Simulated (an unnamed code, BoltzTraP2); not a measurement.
## Strain and the band edges of TlBr

What does a small strain do to the gap and valleys of TlBr? The cell was relaxed beforehand at this level; its volume lies 12.2 % under that of the starting entry.

Method: DFT LDA, scalar-relativistic, plane waves, PAW, in the unnamed code.

### 1. Starting point

It takes space group Cmcm (No. 63, orthorhombic). The conventional cell has a = 4.257 Å, b = 11.875 Å, c = 4.749 Å, α = 90.00°, β = 90.00°, γ = 90.00°. Tl has 5 Br at 3.04 to 3.21 Å nearest. Nearest to Br lie 5 Tl at 3.04 to 3.21 Å. Farther neighbours and most contacts between anions are not listed.

### 2. Tight relaxation

The runs that follow take small differences, which need a base closer to rest than an ordinary relaxation gives.

Input file input.yaml:

```yaml
crystal:
  lattice:
    - [2.1282940929, -5.9374314774, 0.0]
    - [2.1282940929, 5.9374314774, 0.0]
    - [0.0, 0.0, 4.7490062169]
  atoms:
    - { symbol: Tl, position: [0.3941121067, 0.6058878933, 0.75] }
    - { symbol: Tl, position: [0.6058878933, 0.3941121067, 0.25] }
    - { symbol: Br, position: [0.8619143709, 0.1380856291, 0.25] }
    - { symbol: Br, position: [0.1380856291, 0.8619143709, 0.75] }
kpoints:
  mp_grid: { grid: [8, 8, 6] }
hamiltonian:
  xc: lda
scf:
  occupations: { method: fixed }
output:
  forces: true
  stress: true
  eigenvalues: true
  write_density: true
  write_potential: true
  elf: true
  volumetric_format: npy
relax:
  adjacent_minimum: "off"
  f_tol: 0.001
  max_steps: 60
  cell: { stress_tol: 0.01 }
```

Run with:

```
$ dft run input.yaml --threads 2 --pin off --max-ram 5120MiB --backend cpu --events-out ev --progress --plain --runs-dir out
```

Numbers of over 12 decimals in the logs are rounded to 6 here.

The log of the run:

```text
Engine: dft, x86_64-unknown-linux-gnu
Pseudopotentials: kind: paw
Pseudopotential: Tl, paw, valence charge 13, recommended cutoff 420 eV (normal), Tl.paw
Pseudopotential: Br, paw, valence charge 7, recommended cutoff 420 eV (normal), Br.paw
Functional definition: SPW92
  exchange = slater_x
  correlation = pw_c
Crystal: 4 atoms, lattice volume = 120.023 Å³
Basis set: ecut = 420 eV, 2331 PW (Γ)
[...]
cell:  # Å, volume = 120.0384 Å³
    - [2.136728, -5.940174, 0.0]
    - [2.136728, 5.940174, 0.0]
    - [0.0, 0.0, 4.728703]
  atoms:
    - { symbol: Tl, position: [0.394123, 0.605877, 0.750000] }
    - { symbol: Tl, position: [0.605877, 0.394123, 0.25] }
    - { symbol: Br, position: [0.861486, 0.138514, 0.25] }
    - { symbol: Br, position: [0.138514, 0.861486, 0.750000] }
[key lines of the parts left out:]
SCF converged after 5 iterations
Free energy (F): -27683.861691 eV
Fermi energy:    5.541395 eV
P = ⅓ Tr σ = 0.0010 GPa (0.010 kbar)
```

The job ended after 19 s (2 threads of Intel Xeon 6975P-C (Granite Rapids), shared host; peak memory 0.56 GiB).

Relaxation path:

| step | energy less that of the first step (eV) | largest force component (eV/Å) | pressure (GPa) | volume (Å³) |
| --- | --- | --- | --- | --- |
| 1 | 0.0000 | 0.0039 | 0.00 | 120.02 |
| 2 | 0.0000 | 0.0022 | 0.00 | 120.02 |
| 3 | -0.0001 | 0.0011 | 0.01 | 120.01 |
| 4 | -0.0001 | 0.0018 | -0.01 | 120.07 |
| 5 | -0.0001 | 0.0005 | 0.00 | 120.04 |
| 6* | -0.0001 | 0.0005 | 0.00 | 120.04 |

Relaxation steps marked * repeat the geometry before them on a plane-wave basis chosen anew for their cell, so energy and pressure can jump there.

Forces are held to the 8 operations that the run works with; a distortion that breaks them can't arise in this run.

| conventional cell, symmetrised | before | after | change |
| --- | --- | --- | --- |
| a (Å) | 4.257 | 4.273 | +0.4 % |
| b (Å) | 11.875 | 11.880 | +0.0 % |
| c (Å) | 4.749 | 4.729 | -0.4 % |
| volume (Å³/atom) | 30.01 | 30.01 | +0.0 % |

Final coordinates:

```cif
data_structure
_symmetry_space_group_name_H-M 'P 1'
_symmetry_Int_Tables_number 1
_cell_length_a 6.3128
_cell_length_b 6.3128
_cell_length_c 4.7287
_cell_angle_alpha 90.000
_cell_angle_beta 90.000
_cell_angle_gamma 140.432
_cell_volume 120.04
loop_
_atom_site_label
_atom_site_type_symbol
_atom_site_fract_x
_atom_site_fract_y
_atom_site_fract_z
_atom_site_occupancy
Tl1 Tl 0.39412 0.60588 0.75000 1
Tl2 Tl 0.60588 0.39412 0.25000 1
Br3 Br 0.86149 0.13851 0.25000 1
Br4 Br 0.13851 0.86149 0.75000 1
```

This step gave:

- free energy: -27683.8617 eV
- pressure: 9.65e-4 GPa
- energy per atom: -6920.9654 eV
- volume per atom: 30.01 Å³
- VBM k: -0.5, -0.5, 0.3333
- CBM k: -0.5, -0.5, 0.3333
- gap on the ground-state mesh: 1.767 eV
- direct gap on the ground-state mesh: 1.767 eV

### 3. Curvature at the band edges

Central differences along 13 directions give the curvature at each extremum. Two step lengths are used, which the caption names.

Input file input.yaml:

```yaml
crystal:
  lattice:
    - [2.1367276906, -5.9401741779, 0.0]
    - [2.1367276906, 5.9401741779, 0.0]
    - [0.0, 0.0, 4.7287025426]
  atoms:
    - { symbol: Tl, position: [0.3941227123, 0.6058772877, 0.75] }
    - { symbol: Tl, position: [0.6058772877, 0.3941227123, 0.25] }
    - { symbol: Br, position: [0.8614859744, 0.1385140256, 0.25] }
    - { symbol: Br, position: [0.1385140256, 0.8614859744, 0.75] }
kpoints:
  mp_grid: { grid: [8, 8, 6] }
hamiltonian:
  xc: lda
scf:
  occupations: { method: gaussian, width: 0.01 }
  n_extra_bands: 10
output:
  eigenvalues: true
  eigenstates:
    kpoints:
      - [-0.5, -0.5, 0.373899097]
      - [-0.497279434, -0.497279434, 0.373899097]
      - [-0.507563265, -0.492436735, 0.373899097]
      - [-0.5, -0.5, 0.379919868]
      - [-0.503424305, -0.492728233, 0.373899097]
      - [-0.492728233, -0.503424305, 0.373899097]
      - [-0.498076269, -0.498076269, 0.378156425]
      - [-0.498076269, -0.498076269, 0.369641769]
      [... 204 more points cut here ...]
checkpoint:
  read: start.run
  write: ck
  compress: false
  write_wavefunctions: false
  write_every: 100000
```

The log of the run:

```text
[...]
Crystal: 4 atoms, lattice volume = 120.038 Å³
Basis set: ecut = 420 eV, 2347 PW (Γ)
Bands: 30, of which v1, the nominal top of the filled ones, is band 20 counted from 1 (19 counted from 0)
Symmetry: 8 space group operations
[...]
k-points: 84 of 384
[...]
--- Band table (eV; the first three rows and the last of 84) ---
  k-point 0: bands = [... 16 lower, 3.5779, 3.6856, 3.7405, 4.3559, 10.2367, 10.7365, 11.0572, 11.2173, ... 6 higher]
  k-point 1: bands = [... 16 lower, 3.6786, 3.7839, 4.1054, 4.4031, 9.6400, 10.3881, 10.6869, 11.3684, ... 6 higher]
  k-point 2: bands = [... 16 lower, 3.9071, 3.9849, 4.8124, 4.9976, 8.5867, 9.5978, 10.0990, 10.5788, ... 6 higher]
  k-point 83: bands = [... 16 lower, 4.1770, 4.1770, 5.2955, 5.2955, 7.7008, 7.7008, 10.5007, 10.5007, ... 6 higher]
[key lines of the parts left out:]
SCF converged after 3 iterations
Free energy (F): -27683.861691 eV
Fermi energy:    6.424860 eV
```

Wall time 9.6 s (2 threads); peak memory 0.65 GiB.

This step gave:

* gap: 1.635 eV
* least direct gap at the extrema: 1.635 eV

Principal masses from central differences at 0.008 and 0.03 1/Å; none where several bands meet, where no mass tensor could be fitted or where the gap at the point is too small for a parabola. Band extrema:

| band | point | k1 | k2 | k3 | valleys in the zone | degeneracy | E - E_VBM (eV) | direct gap there (eV) | m1 (m_e) | m2 (m_e) | m3 (m_e) | DOS mass of one valley (m_e) | conductivity mass (m_e) | non-parabolicity (1/eV) |
| --- | --- | --- | --- | --- | --- | --- | --- | --- | --- | --- | --- | --- | --- | --- |
| conduction | (-0.5,0.5,0.37) | -0.5 | -0.5 | 0.3739 | 2 | 1 | 1.635 | 1.635 | 0.16 | 0.242 | 0.286 | 0.223 | 0.216 | - |
| conduction | Γ-SIGMA_0 0.75 | 0.2108 | 0.2108 | 0 | 2 | 1 | 1.716 | 2.188 | 0.237 | 0.251 | 0.259 | 0.249 | 0.249 | - |
| valence | (-0.5,0.5,0.38) | -0.5 | -0.5 | 0.3778 | 2 | 1 | 0 | 1.635 | 0.206 | 0.424 | 0.586 | 0.371 | 0.336 | - |
| valence | Z | 0 | 0 | -0.5 | 1 | 2 | -0.2827 | 3.184 | - | - | - | - | - | - |

The refined gap is 1.635 eV, 132 meV under the value on the ground-state mesh, which misses an extremum. Spin–orbit coupling is left out, and with these heavy atoms it can move the edges and change the masses.

### 4. Strained cell: uniform, +0.5 %

Uniform scaling of the cell gives the volume potentials and the stiffness against it.

The cell differs from the one that the last finished run ended in (a 6.313 → 6.344 Å, b 6.313 → 6.344 Å, c 4.729 → 4.752 Å).

Input file input.yaml:

```yaml
crystal:
  lattice:
    - [2.1474113291, -5.9698750488, 0.0]
    - [2.1474113291, 5.9698750488, 0.0]
    - [0.0, 0.0, 4.7523460553]
  atoms:
    - { symbol: Tl, position: [0.3941227123, 0.6058772877, 0.75] }
    - { symbol: Tl, position: [0.6058772877, 0.3941227123, 0.25] }
    - { symbol: Br, position: [0.8614859744, 0.1385140256, 0.25] }
    - { symbol: Br, position: [0.1385140256, 0.8614859744, 0.75] }
kpoints:
  mp_grid: { grid: [6, 6, 6] }
hamiltonian:
  xc: lda
scf:
  occupations: { method: gaussian, width: 0.01 }
  n_extra_bands: 7
output:
  forces: true
  stress: true
  eigenvalues: true
  eigenstates:
    kpoints:
      - [0.5, 0.5, -0.373899097]
      - [-0.210803164, -0.210803164, 0.0]
      - [0.5, 0.5, -0.377773785]
  write_potential: true
  volumetric_format: npy
relax:
  adjacent_minimum: "off"
  f_tol: 0.002
  max_steps: 30
```

The log of the run:

```text
[...]
--- Relaxed structure (3 steps of the walk, 3 accepted, 0 SCFs on fresh bases) ---
  F+E_penalty+E_count = -27683.85955710 eV   max|allowed force component| = 7.661e-5 eV/Å
  atoms:
    - { symbol: Tl, position: [0.393159, 0.606841, 0.750000] }
    - { symbol: Tl, position: [0.606841, 0.393159, 0.250000] }
    - { symbol: Br, position: [0.861939, 0.138061, 0.250000] }
    - { symbol: Br, position: [0.138061, 0.861939, 0.750000] }
[key lines of the parts left out:]
SCF converged after 6 iterations
Free energy (F): -27683.859557 eV
Fermi energy:    6.239012 eV
P = ⅓ Tr σ = -0.3952 GPa (-3.952 kbar)
```

It took 8.1 s on 2 threads; peak memory 0.5 GiB; 15 s of CPU time.

Step by step:

| step | energy less that of the first step (eV) | largest force component (eV/Å) |
| --- | --- | --- |
| 1 | 0.0000 | 0.0249 |
| 2 | -0.0002 | 0.0096 |
| 3 | -0.0003 | 0.0001 |

The run keeps the 8 symmetry operations that it works with, so distortions that break them were not tested.

The atoms that moved most (Å):

| atom | dx | dy | dz | length |
| --- | --- | --- | --- | --- |
| Tl1 | 0.000 | 0.012 | 0.000 | 0.012 |
| Tl2 | 0.000 | -0.012 | 0.000 | 0.012 |
| Br3 | 0.000 | -0.005 | 0.000 | 0.005 |
| Br4 | 0.000 | 0.005 | 0.000 | 0.005 |

Final coordinates:

```xyz
4
Lattice="2.1474 -5.9699 0.0000 2.1474 5.9699 0.0000 0.0000 0.0000 4.7523" Properties=species:S:1:pos:R:3 pbc="T T T"
Tl    2.1474    1.2757    3.5643
Tl    2.1474   -1.2757    1.1881
Br    2.1474   -4.3215    1.1881
Br    2.1474    4.3215    3.5643
```

From the run's Fermi level; bands 1 to 20 are filled. Levels at the listed points:

| k1 | k2 | k3 | band 18 (eV) | band 19 (eV) | band 20 (eV) | band 21 (eV) | band 22 (eV) | band 23 (eV) |
| --- | --- | --- | --- | --- | --- | --- | --- | --- |
| 0.5 | 0.5 | -0.3739 | -2.24 | -1.443 | -0.8391 | 0.8302 | 1.837 | 4.206 |
| -0.2108 | -0.2108 | 0 | -2.28 | -1.567 | -1.285 | 0.9121 | 2.052 | 2.2 |
| 0.5 | 0.5 | -0.3778 | -2.237 | -1.437 | -0.8375 | 0.8293 | 1.824 | 4.195 |

The pressure is -0.40 GPa.

First to last step the energy falls by 0.000 eV; the largest move, 0.012 Å, is that of Tl1 and 1 other atom alike.

### 5. Strained cell: uniform, -0.5 %

The opposite sign, so that central differences cancel the even orders.

The cell differs from the one that the last finished run ended in (a 6.344 → 6.281 Å, b 6.344 → 6.281 Å, c 4.752 → 4.705 Å).

Edit input.yaml of step 4 so:

```diff
@@ -2,5 +2,5 @@
   lattice:
-    - [2.1474113291, -5.9698750488, 0.0]
-    - [2.1474113291, 5.9698750488, 0.0]
-    - [0.0, 0.0, 4.7523460553]
+    - [2.1260440522, -5.910473307, 0.0]
+    - [2.1260440522, 5.910473307, 0.0]
+    - [0.0, 0.0, 4.7050590299]
   atoms:
```

The log of the run:

```text
[...]
Crystal: 4 atoms, lattice volume = 118.247 Å³
Basis set: ecut = 420 eV, 2323 PW (Γ)
Bands: 27, of which v1, the nominal top of the filled ones, is band 20 counted from 1 (19 counted from 0)
Symmetry: 8 space group operations
[...]
k-points: 52 of 216
[...]
--- Relaxed structure (3 steps of the walk, 3 accepted, 0 SCFs on fresh bases) ---
  F+E_penalty+E_count = -27683.85943198 eV   max|allowed force component| = 5.317e-5 eV/Å
  atoms:
    - { symbol: Tl, position: [0.394997, 0.605003, 0.750000] }
    - { symbol: Tl, position: [0.605003, 0.394997, 0.25] }
    - { symbol: Br, position: [0.861114, 0.138886, 0.25] }
    - { symbol: Br, position: [0.138886, 0.861114, 0.750000] }
[key lines of the parts left out:]
SCF converged after 5 iterations
Free energy (F): -27683.859432 eV
Fermi energy:    6.616699 eV
P = ⅓ Tr σ = 0.4344 GPa (4.344 kbar)
```

Run time: 8 s. Hardware: 2 threads; peak memory 0.49 GiB; 15 s of CPU time.

The steps of the relaxation:

| step | energy less that of the first step (eV) | largest force component (eV/Å) |
| --- | --- | --- |
| 1 | 0.0000 | 0.0258 |
| 2 | -0.0002 | 0.0079 |
| 3 | -0.0003 | 0.0001 |

The run keeps the 8 symmetry operations that it works with, so distortions that break them were not tested.

The atoms that moved most (Å):

| atom | dx | dy | dz | length |
| --- | --- | --- | --- | --- |
| Tl1 | 0.000 | -0.010 | 0.000 | 0.010 |
| Tl2 | 0.000 | 0.010 | 0.000 | 0.010 |

Final coordinates:

```xyz
4
Lattice="2.1260 -5.9105 0.0000 2.1260 5.9105 0.0000 0.0000 0.0000 4.7051" Properties=species:S:1:pos:R:3 pbc="T T T"
Tl    2.1260    1.2412    3.5288
Tl    2.1260   -1.2412    1.1763
Br    2.1260   -4.2687    1.1763
Br    2.1260    4.2687    3.5288
```

From the run's Fermi level; bands 1 to 20 are filled. Levels at the listed points:

| k1 | k2 | k3 | band 18 (eV) | band 19 (eV) | band 20 (eV) | band 21 (eV) | band 22 (eV) | band 23 (eV) |
| --- | --- | --- | --- | --- | --- | --- | --- | --- |
| 0.5 | 0.5 | -0.3739 | -2.288 | -1.459 | -0.8022 | 0.8005 | 1.903 | 4.244 |
| -0.2108 | -0.2108 | 0 | -2.333 | -1.542 | -1.298 | 0.88 | 2.042 | 2.147 |
| 0.5 | 0.5 | -0.3778 | -2.285 | -1.453 | -0.8029 | 0.8027 | 1.89 | 4.233 |

The pressure is 0.43 GPa.

From the first step to the last the energy fell by 0.000 eV, and the largest move was 0.010 Å (Tl1 and 1 other atom alike).

### 6. Strained cell: along x, +0.5 %

A stretch along x gives the potentials and stresses for that axis.

The cell differs from the one that the last finished run ended in (a 6.281 → 6.316 Å, b 6.281 → 6.316 Å, c 4.705 → 4.729 Å).

Edit input.yaml of step 5 so:

```diff
@@ -2,5 +2,5 @@
   lattice:
-    - [2.1260440522, -5.910473307, 0.0]
-    - [2.1260440522, 5.910473307, 0.0]
-    - [0.0, 0.0, 4.7050590299]
+    - [2.1474113291, -5.9401741779, 0.0]
+    - [2.1474113291, 5.9401741779, 0.0]
+    - [0.0, 0.0, 4.7287025426]
   atoms:
```

The log of the run:

```text
[...]
Crystal: 4 atoms, lattice volume = 120.639 Å³
Basis set: ecut = 420 eV, 2355 PW (Γ)
Bands: 27, of which v1, the nominal top of the filled ones, is band 20 counted from 1 (19 counted from 0)
Symmetry: 8 space group operations
[...]
k-points: 52 of 216
[...]
--- Relaxed structure (3 steps of the walk, 3 accepted, 0 SCFs on fresh bases) ---
  F+E_penalty+E_count = -27683.86147377 eV   max|allowed force component| = 9.626e-5 eV/Å
  atoms:
    - { symbol: Tl, position: [0.393747, 0.606253, 0.75] }
    - { symbol: Tl, position: [0.606253, 0.393747, 0.25] }
    - { symbol: Br, position: [0.861875, 0.138125, 0.25] }
    - { symbol: Br, position: [0.138125, 0.861875, 0.75] }
[key lines of the parts left out:]
SCF converged after 5 iterations
Free energy (F): -27683.861474 eV
Fermi energy:    6.358891 eV
P = ⅓ Tr σ = -0.1334 GPa (-1.334 kbar)
```

It took 7.2 s on 2 threads; peak memory 0.51 GiB.

Hardly anything moved in the relaxation; the energy changed by under 0.2 meV an atom.

From the run's Fermi level; bands 1 to 20 are filled. Levels at the listed points:

| k1 | k2 | k3 | band 18 (eV) | band 19 (eV) | band 20 (eV) | band 21 (eV) | band 22 (eV) | band 23 (eV) |
| --- | --- | --- | --- | --- | --- | --- | --- | --- |
| 0.5 | 0.5 | -0.3739 | -2.245 | -1.455 | -0.8269 | 0.8167 | 1.86 | 4.193 |
| -0.2108 | -0.2108 | 0 | -2.289 | -1.547 | -1.28 | 0.9135 | 2.07 | 2.188 |
| 0.5 | 0.5 | -0.3778 | -2.242 | -1.449 | -0.8264 | 0.8168 | 1.847 | 4.182 |

### 7. Strained cell: along x, -0.5 %

The same strain reversed: the difference of the two runs gives the linear term.

The cell differs from the one that the last finished run ended in (γ 140.2 → 140.6°; other edges change by under 0.2 %).

Edit input.yaml of step 6 so:

```diff
@@ -2,4 +2,4 @@
   lattice:
-    - [2.1474113291, -5.9401741779, 0.0]
-    - [2.1474113291, 5.9401741779, 0.0]
+    - [2.1260440522, -5.9401741779, 0.0]
+    - [2.1260440522, 5.9401741779, 0.0]
     - [0.0, 0.0, 4.7287025426]
```

The log of the run:

```text
[...]
Crystal: 4 atoms, lattice volume = 119.438 Å³
Basis set: ecut = 420 eV, 2339 PW (Γ)
Bands: 27, of which v1, the nominal top of the filled ones, is band 20 counted from 1 (19 counted from 0)
Symmetry: 8 space group operations
[...]
k-points: 52 of 216
[...]
--- Relaxed structure (3 steps of the walk, 3 accepted, 0 SCFs on fresh bases) ---
  F+E_penalty+E_count = -27683.86146990 eV   max|allowed force component| = 4.895e-5 eV/Å
  atoms:
    - { symbol: Tl, position: [0.394463, 0.605537, 0.75] }
    - { symbol: Tl, position: [0.605537, 0.394463, 0.25] }
    - { symbol: Br, position: [0.861187, 0.138813, 0.25] }
    - { symbol: Br, position: [0.138813, 0.861187, 0.75] }
[key lines of the parts left out:]
SCF converged after 5 iterations
Free energy (F): -27683.861470 eV
Fermi energy:    6.491891 eV
P = ⅓ Tr σ = 0.1378 GPa (1.378 kbar)
```

It took 7.5 s on 2 threads; peak memory 0.51 GiB; 14 s of CPU time.

No atom moved by 0.005 Å in the relaxation.

From the run's Fermi level; bands 1 to 20 are filled. Levels at the listed points:

| k1 | k2 | k3 | band 18 (eV) | band 19 (eV) | band 20 (eV) | band 21 (eV) | band 22 (eV) | band 23 (eV) |
| --- | --- | --- | --- | --- | --- | --- | --- | --- |
| 0.5 | 0.5 | -0.3739 | -2.281 | -1.446 | -0.8129 | 0.8126 | 1.88 | 4.26 |
| -0.2108 | -0.2108 | 0 | -2.322 | -1.563 | -1.301 | 0.8791 | 2.026 | 2.159 |
| 0.5 | 0.5 | -0.3778 | -2.278 | -1.44 | -0.8124 | 0.8137 | 1.867 | 4.249 |

### 8. Strained cell: along y, +0.5 %

A stretch along y gives the potentials and stresses for that axis.

The cell differs from the one that the last finished run ended in (a 6.309 → 6.341 Å, b 6.309 → 6.341 Å).

Edit input.yaml of step 7 so:

```diff
@@ -2,4 +2,4 @@
   lattice:
-    - [2.1260440522, -5.9401741779, 0.0]
-    - [2.1260440522, 5.9401741779, 0.0]
+    - [2.1367276906, -5.9698750488, 0.0]
+    - [2.1367276906, 5.9698750488, 0.0]
     - [0.0, 0.0, 4.7287025426]
```

The log of the run:

```text
[...]
Crystal: 4 atoms, lattice volume = 120.639 Å³
Basis set: ecut = 420 eV, 2355 PW (Γ)
Bands: 27, of which v1, the nominal top of the filled ones, is band 20 counted from 1 (19 counted from 0)
Symmetry: 8 space group operations
[...]
k-points: 52 of 216
[...]
--- Relaxed structure (3 steps of the walk, 3 accepted, 0 SCFs on fresh bases) ---
  F+E_penalty+E_count = -27683.86140826 eV   max|allowed force component| = 1.129e-4 eV/Å
  atoms:
    - { symbol: Tl, position: [0.393834, 0.606166, 0.75] }
    - { symbol: Tl, position: [0.606166, 0.393834, 0.25] }
    - { symbol: Br, position: [0.861101, 0.138899, 0.25] }
    - { symbol: Br, position: [0.138899, 0.861101, 0.75] }
[key lines of the parts left out:]
SCF converged after 4 iterations
Free energy (F): -27683.861408 eV
Fermi energy:    6.363383 eV
P = ⅓ Tr σ = -0.1299 GPa (-1.299 kbar)
```

Elapsed: 6.8 s, on 2 threads; peak memory 0.51 GiB.

From the run's Fermi level; bands 1 to 20 are filled. Levels at the listed points:

| k1 | k2 | k3 | band 18 (eV) | band 19 (eV) | band 20 (eV) | band 21 (eV) | band 22 (eV) | band 23 (eV) |
| --- | --- | --- | --- | --- | --- | --- | --- | --- |
| 0.5 | 0.5 | -0.3739 | -2.268 | -1.447 | -0.8262 | 0.8234 | 1.864 | 4.23 |
| -0.2108 | -0.2108 | 0 | -2.299 | -1.542 | -1.292 | 0.9 | 2.051 | 2.202 |
| 0.5 | 0.5 | -0.3778 | -2.265 | -1.441 | -0.8252 | 0.8236 | 1.851 | 4.219 |

[end of part 1 of 2]

[Launcher and loader lines and one remark on files are left out of these logs.]

[Logs are printed without paths, hosts, clocks, repeated set-up lines and the standing remarks that a program may print on its own settings, such as how far it seeks lower states.]

[Hosts, paths, dates, database ids (printed as entryN), source tags and the programs' standing remarks are cut or masked in the printed files.]
